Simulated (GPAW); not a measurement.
## Local fields in the dielectric function of SnS (Pnma)

Aim: the dielectric function of SnS (Pnma), with and without local fields.

Method: PBE and many-body steps on it, plane waves, in GPAW 26.7.0.

### 1. The structure

It takes space group Pnma (No. 62, orthorhombic). The conventional cell has a = 11.200 Å, b = 3.987 Å, c = 4.334 Å, α = 90.00°, β = 90.00°, γ = 90.00°. Nearest to Sn lie 3 S at 2.63 to 2.67 Å. Nearest to S lie 3 Sn at 2.63 to 2.67 Å. Farther neighbours and most contacts between anions are not listed.

Coordinates:

```cif
data_structure
_symmetry_space_group_name_H-M 'P 1'
_symmetry_Int_Tables_number 1
_cell_length_a 11.2000
_cell_length_b 3.9870
_cell_length_c 4.3340
_cell_angle_alpha 90.000
_cell_angle_beta 90.000
_cell_angle_gamma 90.000
_cell_volume 193.53
loop_
_atom_site_label
_atom_site_type_symbol
_atom_site_fract_x
_atom_site_fract_y
_atom_site_fract_z
_atom_site_occupancy
Sn1 Sn 0.11940 0.25000 0.11980 1
Sn2 Sn 0.38060 0.75000 0.61980 1
Sn3 Sn 0.61940 0.25000 0.38020 1
Sn4 Sn 0.88060 0.75000 0.88020 1
S5 S 0.85080 0.25000 0.47930 1
S6 S 0.64920 0.75000 0.97930 1
S7 S 0.35080 0.25000 0.02070 1
S8 S 0.14920 0.75000 0.52070 1
```

The cell and positions come from the Crystallography Open Database and are kept as given unless a step says otherwise.

### 2. Empty states on the mesh, 4×6×6 mesh, 257 bands

This step: GPAW 26.7.0; DFT, PBE, plane waves, PAW.

The sums over transitions need many empty states on a uniform mesh; this step solves for them.

File run.py:

```python
import json
import numpy as np
from gpaw.mpi import world
from gpaw import GPAW

calc = GPAW('gs.gpw').fixed_density(kpts={'size': (4, 6, 6), 'gamma': True},
    nbands=299,
    convergence={'bands': 257},
    txt='nscf.txt')
calc.write('full.gpw', mode='all')
res = {}
kpts = calc.get_ibz_k_points()
res['kpts'] = kpts
res['eigenvalues'] = [calc.get_eigenvalues(kpt=k) for k in range(len(kpts))]
res['n_electrons'] = calc.get_number_of_electrons()

if world.rank == 0:
    with open('result.json', 'w') as f:
        json.dump(res, f, default=lambda x: x.tolist())
```

Launch:

```sh
mpirun -n 8 gpaw python run.py
```

Numbers of over 12 decimals in the logs are rounded to 6 here.

The program printed:

```text
Diagonalizing LCAO Hamiltonian
Converting LCAO to pw mode
convergence criteria:
- Maximum integral of absolute [eigenst]ate change: 4e-08 eV^2 / valence electron
maximum number of iterations: 100

SCF iterations
|iter     |     time |      energy | eigst |  dens |
|iter:   1|  |             | +3.95 |       |
|iter:   2|  |             | +2.75 |       |
|iter:   3|  |             | +1.67 |       |
[...]
|iter:  15|  |             | -6.84 |       |
|iter:  16|  |             | -7.20 |       |
|iter:  17|  |             | -7.53c|       |
SCF steps: 17
  __  _  _
 | _ |_)|_||  |
 |__||  | ||/\| - 26.7.0

Input parameters:
  mode=PW(ecut=450.000000),
  convergence={'bands': 257},
  gpts=array([56, 20, 24]),
  kpts=MonkhorstPack(size=(4, 6, 6), gamma=True),
  maxiter=100,
  nbands=299,
  occupations=Occupations(name='fermi-dirac', width=0.001, fixmagmom=False),
  parallel={},
  xc=XC(name='PBE')
# Writing to full.gpw (mode='all')
  [... matrices ...]

timing:  # [seconds]
  Total: 0.409  # ━━━━━━━━━━━━━━━━━━━━━━━━━━━━━━━━━━━━━━━━━━━━━━━━━━━━━━━━━━━
```

Elapsed: 9.8 min, on 8 MPI ranks of Arm Neoverse V1, shared host; peak memory 3.7 GiB; 78 min of CPU time.

Numbers from this step:

| Quantity | Value |
| --- | --- |
| gap | 0.8290 eV |
| k of the valence top | 0.5, 0, 0.5 |
| k of the conduction bottom | 0, 0.3333, 0 |
| least direct gap | 0.9625 eV |
| k points computed | 76 |
| lowest point of the top converged band, above the valence top | 53.4110 eV |

On this mesh the gap is 0.829 eV.

### 3. RPA response

The response function is computed on a frequency grid, with local fields up to the given cutoff.

This step: linear response, RPA, on PBE, plane waves, PAW.

File run.py:

```python
import json
import numpy as np
from gpaw.mpi import world
from gpaw.response.df import DielectricFunction

df = DielectricFunction('full.gpw',
    ecut=50,
    nbands=257,
    eta=0.2,
    frequencies={'type': 'nonlinear', 'domega0': 0.05, 'omega2': 10.0},
    intraband=False,
    txt='df.txt')
res = {'optical': {}, 'eels': []}
for d in 'xyz':
    y0, y = df.get_dielectric_function(direction=d, xc='RPA', filename=None)
    res['optical'][d] = [y0.real, y0.imag, y.real, y.imag]
res['w'] = df.get_frequencies()
for q_c in [[0.25, 0, 0], [0.5, 0, 0], [0.75, 0, 0], [1.25, 0, 0]]:
    res['eels'].append(df.get_eels_spectrum(q_c=q_c, xc='RPA', filename=None))

if world.rank == 0:
    with open('result.json', 'w') as f:
        json.dump(res, f, default=lambda x: x.tolist())
```

Launch:

```sh
mpirun -n 8 gpaw python run.py
```

The program printed:

```text
Using integrator: PointIntegrator
NonLinearFrequencyDescriptor(from 0.000 to 77.361 eV, 369 points)
Nonperiodic BCs:  [False False False]
Using integrator: PointIntegrator
NonLinearFrequencyDescriptor(from 0.000 to 77.361 eV, 369 points)
Nonperiodic BCs:  [False False False]

Calculating chi0 body with:
    Ground state adapter containing:
    Number of spins: 1
    Number of kpoints: 144
    Number of irreducible kpoints: 76
    Number of completely occupied states: 40
    Number of partially occupied states: 40
    Occupied states memory: 16.40625 M / cpu

    Linear response parametrization:
    q_c: [0.0, 0.0, 0.0]
    Number of frequency points: 369
    Planewave cutoff: 50.0
    Number of bands: 257
    Number of planewaves: 161
    Broadening (eta): 0.2
    comm.size: 8
    kncomm.size: 8
    blockcomm.size: 1

    Memory estimate of potentially large arrays:
        chi0_wGG: 145.948013 M / cpu
Integrating chi0 body.

Symmetries of q_c:
    Direct symmetries (Uq -> q): 2
    Indirect symmetries (TUq -> q): 0
In total 2 allowed symmetries.

  [... matrices ...]
76 groups of equivalent kpoints. 47.222222% reduction.

Integral kind: spectral function

Calculating chi0 optical extensions with:
    Ground state adapter containing:
    Number of spins: 1
    Number of kpoints: 144
    Number of irreducible kpoints: 76
    Number of completely occupied states: 40
    Number of partially occupied states: 40
    Occupied states memory: 16.40625 M / cpu

    Linear response parametrization:
    Number of frequency points: 369
    Planewave cutoff: 50.0
    Number of bands: 257
    Number of planewaves: 161
    Broadening (eta): 0.2
Integrating chi0 head and wings.

Symmetries of q_c:
    Direct symmetries (Uq -> q): 2
    Indirect symmetries (TUq -> q): 0
In total 2 allowed symmetries.

  [... matrices ...]
76 groups of equivalent kpoints. 47.222222% reduction.

Integral kind: spectral function wings

Calculating chi0 body with:
    Ground state adapter containing:
    Number of spins: 1
    Number of kpoints: 144
    Number of irreducible kpoints: 76
    Number of completely occupied states: 40
    Number of partially occupied states: 40
    Occupied states memory: 16.40625 M / cpu

    Linear response parametrization:
    q_c: [0.25, 0.0, 0.0]
    Number of frequency points: 369
    Planewave cutoff: 50.0
    Number of bands: 257
    Number of planewaves: 165
    Broadening (eta): 0.2
    comm.size: 8
    kncomm.size: 8
    blockcomm.size: 1

    Memory estimate of potentially large arrays:
        chi0_wGG: 153.290176 M / cpu
Integrating chi0 body.

Symmetries of q_c:
    Direct symmetries (Uq -> q): 1
    Indirect symmetries (TUq -> q): 0
In total 1 allowed symmetries.

  [... matrices ...]
144 groups of equivalent kpoints. 0.0% reduction.

Integral kind: spectral function

[... 3 further calls ...]
```

The job ended after 5 min (8 MPI ranks; peak memory 6.4 GiB; 40 min of CPU time).

Numbers from this step:

```
ε at zero frequency           : 14.87
the same without local fields : 16.51
```

The static value is 14.87.

The ε₂ has structure finer than the step of the table below, so its rows give means over 2 eV, whole bins alone (the curve runs from 0 to 39.8 eV). Peaks (eV: height): xx, no local fields 1.8: 15.5, 3.6: 16.5; xx, local fields 1.8: 14.3; yy, no local fields 2.4: 23.6; yy, local fields 2.6: 21.0; zz, no local fields 3.2: 19.5.

RPA, broadening 0.2 eV. Table of ε₂ by photon energy; means over each step:

```tsv
photon energy (eV)	xx, no local fields	xx, local fields	yy, no local fields	yy, local fields	zz, no local fields	zz, local fields
2	11.2	10.6	13.4	11.9	10.5	9.14
4	14.3	12.0	13.5	12.3	14.9	13.4
6	6.85	5.74	7.04	6.31	6.24	5.49
8	3.47	2.89	3.12	2.68	3.18	2.60
10	2.15	2.03	1.89	1.70	2.32	2.00
12	1.01	1.24	1.01	0.990	1.12	1.23
14	0.583	0.663	0.585	0.624	0.630	0.703
16	0.372	0.421	0.367	0.403	0.374	0.410
18	0.236	0.332	0.230	0.297	0.238	0.323
20	0.138	0.291	0.139	0.275	0.139	0.262
22	0.139	0.261	0.133	0.232	0.139	0.257
24	0.276	0.311	0.270	0.300	0.286	0.328
26	0.213	0.263	0.219	0.271	0.225	0.290
28	0.108	0.165	0.113	0.181	0.112	0.175
30	0.0885	0.129	0.0873	0.136	0.0853	0.123
32	0.0796	0.102	0.0760	0.0966	0.0804	0.101
34	0.0758	0.0799	0.0773	0.0809	0.0800	0.0860
36	0.0714	0.0691	0.0676	0.0664	0.0714	0.0693
38	0.0749	0.0697	0.0727	0.0662	0.0760	0.0703
```

Optical limit, local fields. Loss function against energy loss; read off at these points:

```tsv
energy loss (eV)	xx	yy	zz
0.0	0	0	0
1.0	0.00545	0.0151	0.00655
2.0	0.0381	0.0193	0.0241
3.0	0.0588	0.0610	0.0455
4.0	0.0790	0.0721	0.0659
5.0	0.119	0.116	0.114
6.0	0.141	0.130	0.143
7.0	0.220	0.176	0.210
8.0	0.285	0.252	0.324
9.0	0.345	0.322	0.382
10.0	0.400	0.416	0.434
11.0	0.480	0.483	0.480
12.0	0.568	0.707	0.616
13.0	0.810	0.941	0.819
14.0	1.21	1.34	1.19
15.0	1.77	1.98	1.77
16.0	2.61	2.37	2.51
16.4	2.37	2.57	2.63
16.6	2.27	2.60	2.54
17.0	2.29	2.36	2.33
18.0	1.75	1.82	1.82
19.0	1.37	1.19	1.35
20.0	1.16	1.07	1.03
21.0	0.888	0.841	0.745
22.0	0.692	0.566	0.593
23.0	0.653	0.598	0.626
24.0	0.672	0.613	0.660
25.0	0.747	0.674	0.747
26.0	0.719	0.717	0.782
27.0	0.640	0.607	0.669
28.0	0.401	0.402	0.446
29.0	0.348	0.426	0.373
30.0	0.291	0.295	0.282
31.0	0.264	0.267	0.242
32.0	0.204	0.194	0.193
33.0	0.175	0.160	0.195
34.0	0.145	0.152	0.156
35.0	0.131	0.128	0.131
36.0	0.116	0.109	0.112
37.0	0.106	0.103	0.114
38.0	0.110	0.104	0.109
39.0	0.0973	0.0954	0.0991
```

RPA, local fields; q along the first reciprocal vector. Table of -Im 1/eps(q) by energy loss; read off at these points:

```tsv
energy loss (eV)	q = 0.140 1/A	q = 0.280 1/A	q = 0.421 1/A	q = 0.701 1/A
0.00	0	0	0	0
2.50	0.0401	0.0397	0.0395	0.0462
5.00	0.116	0.116	0.114	0.111
7.50	0.239	0.241	0.232	0.164
10.00	0.394	0.384	0.365	0.323
12.50	0.636	0.604	0.562	0.457
15.00	1.88	1.65	1.36	0.787
16.00	2.43	2.23	1.95	1.17
16.40	2.31	2.31	2.13	1.35
16.60	2.24	2.30	2.19	1.42
17.50	1.87	1.98	2.07	1.67
18.20	1.51	1.62	1.77	1.83
20.00	1.01	1.09	1.17	1.42
22.50	0.554	0.564	0.573	0.714
25.00	0.688	0.706	0.714	0.747
27.50	0.462	0.467	0.474	0.537
30.00	0.276	0.276	0.278	0.305
32.50	0.195	0.198	0.204	0.223
35.00	0.146	0.148	0.152	0.167
37.50	0.123	0.125	0.129	0.139
```

### 4. ALDA response

This step: linear response, ALDA, on PBE, plane waves, PAW.

Edit run.py of step 3 so:

```diff
@@ -14,7 +14,7 @@
 for d in 'xyz':
-    y0, y = df.get_dielectric_function(direction=d, xc='RPA', filename=None)
+    y0, y = df.get_dielectric_function(direction=d, xc='ALDA', filename=None)
     res['optical'][d] = [y0.real, y0.imag, y.real, y.imag]
 res['w'] = df.get_frequencies()
-for q_c in [[0.25, 0, 0], [0.5, 0, 0], [0.75, 0, 0], [1.25, 0, 0]]:
-    res['eels'].append(df.get_eels_spectrum(q_c=q_c, xc='RPA', filename=None))
+for q_c in [[0.75, 0, 0]]:
+    res['eels'].append(df.get_eels_spectrum(q_c=q_c, xc='ALDA', filename=None))
```

Launch:

```sh
mpirun -n 8 gpaw python run.py
```

The program printed:

```text
Using integrator: PointIntegrator
NonLinearFrequencyDescriptor(from 0.000 to 77.361 eV, 369 points)
Nonperiodic BCs:  [False False False]
Using integrator: PointIntegrator
NonLinearFrequencyDescriptor(from 0.000 to 77.361 eV, 369 points)
Nonperiodic BCs:  [False False False]

Calculating chi0 body with:
    Ground state adapter containing:
    Number of spins: 1
    Number of kpoints: 144
    Number of irreducible kpoints: 76
    Number of completely occupied states: 40
    Number of partially occupied states: 40
    Occupied states memory: 16.40625 M / cpu

    Linear response parametrization:
    q_c: [0.0, 0.0, 0.0]
    Number of frequency points: 369
    Planewave cutoff: 50.0
    Number of bands: 257
    Number of planewaves: 161
    Broadening (eta): 0.2
    comm.size: 8
    kncomm.size: 8
    blockcomm.size: 1

    Memory estimate of potentially large arrays:
        chi0_wGG: 145.948013 M / cpu
Integrating chi0 body.

Symmetries of q_c:
    Direct symmetries (Uq -> q): 2
    Indirect symmetries (TUq -> q): 0
In total 2 allowed symmetries.

  [... matrices ...]
76 groups of equivalent kpoints. 47.222222% reduction.

Integral kind: spectral function

Calculating chi0 optical extensions with:
    Ground state adapter containing:
    Number of spins: 1
    Number of kpoints: 144
    Number of irreducible kpoints: 76
    Number of completely occupied states: 40
    Number of partially occupied states: 40
    Occupied states memory: 16.40625 M / cpu

    Linear response parametrization:
    Number of frequency points: 369
    Planewave cutoff: 50.0
    Number of bands: 257
    Number of planewaves: 161
    Broadening (eta): 0.2
Integrating chi0 head and wings.

Symmetries of q_c:
    Direct symmetries (Uq -> q): 2
    Indirect symmetries (TUq -> q): 0
[...]
RSHE of atom 2
      (l,m)   max weight  avg weight  included
[...]
[... further lines of this kind ...]
      In total: 1.000000 of the surface norm square is covered on average
      In total: 1.000000 of the surface norm square could be covered on average

[...]
(4,-2)  0.00000000  0.00000000  yes
      (4,-1)  0.00000000  0.00000000  yes
[...]
[... further lines of this kind ...]
[...]
Calculating ALDA kernel
Calculating f(G)
    Calculating PAW corrections

[...]
Calculating ALDA kernel
Calculating f(G)
    Calculating PAW corrections

[...]
[... matrices ...]

Calculating chi0 body with:
    Ground state adapter containing:
    Number of spins: 1
    Number of kpoints: 144
    Number of irreducible kpoints: 76
    Number of completely occupied states: 40
    Number of partially occupied states: 40
    Occupied states memory: 16.40625 M / cpu

    Linear response parametrization:
    q_c: [0.75, 0.0, 0.0]
    Number of frequency points: 369
    Planewave cutoff: 50.0
    Number of bands: 257
    Number of planewaves: 165
    Broadening (eta): 0.2
    comm.size: 8
    kncomm.size: 8
    blockcomm.size: 1

    Memory estimate of potentially large arrays:
        chi0_wGG: 153.290176 M / cpu
Integrating chi0 body.

Symmetries of q_c:
    Direct symmetries (Uq -> q): 1
    Indirect symmetries (TUq -> q): 0
In total 1 allowed symmetries.

  [... matrices ...]
144 groups of equivalent kpoints. 0.0% reduction.

Integral kind: spectral function

Calculating ALDA kernel
Calculating f(G)
    Calculating PAW corrections

[...]
RSHE of atom 6
      (l,m)   max weight  avg weight  included
      In total: 1.000000 of the surface norm square is covered on average
      In total: 1.000000 of the surface norm square could be covered on average

    RSHE of atom 7
      (l,m)   max weight  avg weight  included
      In total: 1.000000 of the surface norm square is covered on average
      In total: 1.000000 of the surface norm square could be covered on average
```

The job ended after 2.6 min (8 MPI ranks; peak memory 6.4 GiB).

This step gave:

```
ε at zero frequency           : 15.49
the same without local fields : 16.51
```

The static value is 15.49.

The ε₂ has structure finer than the step of the table below, so its rows give means over 2 eV, whole bins alone (the curve runs from 0 to 39.8 eV). Peaks (eV: height): xx, no local fields 1.8: 15.5, 3.6: 16.5; xx, local fields 3.4: 15.0; yy, no local fields 2.4: 23.6; yy, local fields 2.6: 22.1; zz, no local fields 3.2: 19.5.

ALDA, broadening 0.2 eV. ε₂ against photon energy; means over each step:

```tsv
photon energy (eV)	xx, no local fields	xx, local fields	yy, no local fields	yy, local fields	zz, no local fields	zz, local fields
2	11.2	11.1	13.4	12.7	10.5	9.68
4	14.3	12.6	13.5	12.8	14.9	13.9
6	6.85	5.77	7.04	6.33	6.24	5.54
8	3.47	2.99	3.12	2.73	3.18	2.72
10	2.15	2.10	1.89	1.75	2.32	2.11
12	1.01	1.20	1.01	0.986	1.12	1.21
14	0.583	0.647	0.585	0.611	0.630	0.674
16	0.372	0.419	0.367	0.404	0.374	0.401
18	0.236	0.336	0.230	0.306	0.238	0.324
20	0.138	0.282	0.139	0.268	0.139	0.260
22	0.139	0.239	0.133	0.219	0.139	0.248
24	0.276	0.301	0.270	0.296	0.286	0.323
26	0.213	0.251	0.219	0.261	0.225	0.273
28	0.108	0.147	0.113	0.161	0.112	0.152
30	0.0885	0.111	0.0873	0.109	0.0853	0.104
32	0.0796	0.0875	0.0760	0.0824	0.0804	0.0872
34	0.0758	0.0742	0.0773	0.0755	0.0800	0.0790
36	0.0714	0.0674	0.0676	0.0642	0.0714	0.0665
38	0.0749	0.0694	0.0727	0.0664	0.0760	0.0696
```

### 5. RPA response, local-field cutoff (4×6×6 mesh, 257 bands, screening to 15 eV, broadening 0.2 eV)

This step: linear response, RPA, on PBE, plane waves, PAW.

Edit run.py of step 4 so:

```diff
@@ -6,3 +6,3 @@
 df = DielectricFunction('full.gpw',
-    ecut=50,
+    ecut=15,
     nbands=257,
@@ -14,3 +14,3 @@
 for d in 'xyz':
-    y0, y = df.get_dielectric_function(direction=d, xc='ALDA', filename=None)
+    y0, y = df.get_dielectric_function(direction=d, xc='RPA', filename=None)
     res['optical'][d] = [y0.real, y0.imag, y.real, y.imag]
@@ -18,3 +18,3 @@
 for q_c in [[0.75, 0, 0]]:
-    res['eels'].append(df.get_eels_spectrum(q_c=q_c, xc='ALDA', filename=None))
+    res['eels'].append(df.get_eels_spectrum(q_c=q_c, xc='RPA', filename=None))
```

Launch:

```sh
mpirun -n 8 gpaw python run.py
```

The program printed:

```text
Using integrator: PointIntegrator
NonLinearFrequencyDescriptor(from 0.000 to 77.361 eV, 369 points)
Nonperiodic BCs:  [False False False]
Using integrator: PointIntegrator
NonLinearFrequencyDescriptor(from 0.000 to 77.361 eV, 369 points)
Nonperiodic BCs:  [False False False]

Calculating chi0 body with:
    Ground state adapter containing:
    Number of spins: 1
    Number of kpoints: 144
    Number of irreducible kpoints: 76
    Number of completely occupied states: 40
    Number of partially occupied states: 40
    Occupied states memory: 16.40625 M / cpu

    Linear response parametrization:
    q_c: [0.0, 0.0, 0.0]
    Number of frequency points: 369
    Planewave cutoff: 15.0
    Number of bands: 257
    Number of planewaves: 27
    Broadening (eta): 0.2
    comm.size: 8
    kncomm.size: 8
    blockcomm.size: 1

    Memory estimate of potentially large arrays:
        chi0_wGG: 4.104630 M / cpu
Integrating chi0 body.

Symmetries of q_c:
    Direct symmetries (Uq -> q): 2
    Indirect symmetries (TUq -> q): 0
In total 2 allowed symmetries.

  [... matrices ...]
76 groups of equivalent kpoints. 47.222222% reduction.

Integral kind: spectral function

Calculating chi0 optical extensions with:
    Ground state adapter containing:
    Number of spins: 1
    Number of kpoints: 144
    Number of irreducible kpoints: 76
    Number of completely occupied states: 40
    Number of partially occupied states: 40
    Occupied states memory: 16.40625 M / cpu

    Linear response parametrization:
    Number of frequency points: 369
    Planewave cutoff: 15.0
    Number of bands: 257
    Number of planewaves: 27
    Broadening (eta): 0.2
Integrating chi0 head and wings.

Symmetries of q_c:
    Direct symmetries (Uq -> q): 2
    Indirect symmetries (TUq -> q): 0
In total 2 allowed symmetries.

  [... matrices ...]
76 groups of equivalent kpoints. 47.222222% reduction.

Integral kind: spectral function wings

Calculating chi0 body with:
    Ground state adapter containing:
    Number of spins: 1
    Number of kpoints: 144
    Number of irreducible kpoints: 76
    Number of completely occupied states: 40
    Number of partially occupied states: 40
    Occupied states memory: 16.40625 M / cpu

    Linear response parametrization:
    q_c: [0.75, 0.0, 0.0]
    Number of frequency points: 369
    Planewave cutoff: 15.0
    Number of bands: 257
    Number of planewaves: 25
    Broadening (eta): 0.2
    comm.size: 8
    kncomm.size: 8
    blockcomm.size: 1

    Memory estimate of potentially large arrays:
        chi0_wGG: 3.519058 M / cpu
Integrating chi0 body.

Symmetries of q_c:
    Direct symmetries (Uq -> q): 1
    Indirect symmetries (TUq -> q): 0
In total 1 allowed symmetries.

  [... matrices ...]
144 groups of equivalent kpoints. 0.0% reduction.

Integral kind: spectral function
```

Elapsed: 2.2 min, on 8 MPI ranks; peak memory 4 GiB.

This step gave:

- ε at zero frequency: 16.19
- the same without local fields: 16.51

The static value is 16.19.

(Part 1 of 2 ends here.)

[Paths, hosts, dates, memory and timing lines, banners, echoed tables and standing remarks are left out of the program output.]

[Logs are printed without paths, hosts, clocks, repeated set-up lines and the standing remarks that a program may print on its own settings, such as how far it seeks lower states.]

[Runs of the session that timed out or met a known fault of the program may be left out.]

[Hosts, paths, dates, database ids (printed as entryN), source tags and the programs' standing remarks are cut or masked in the printed files.]
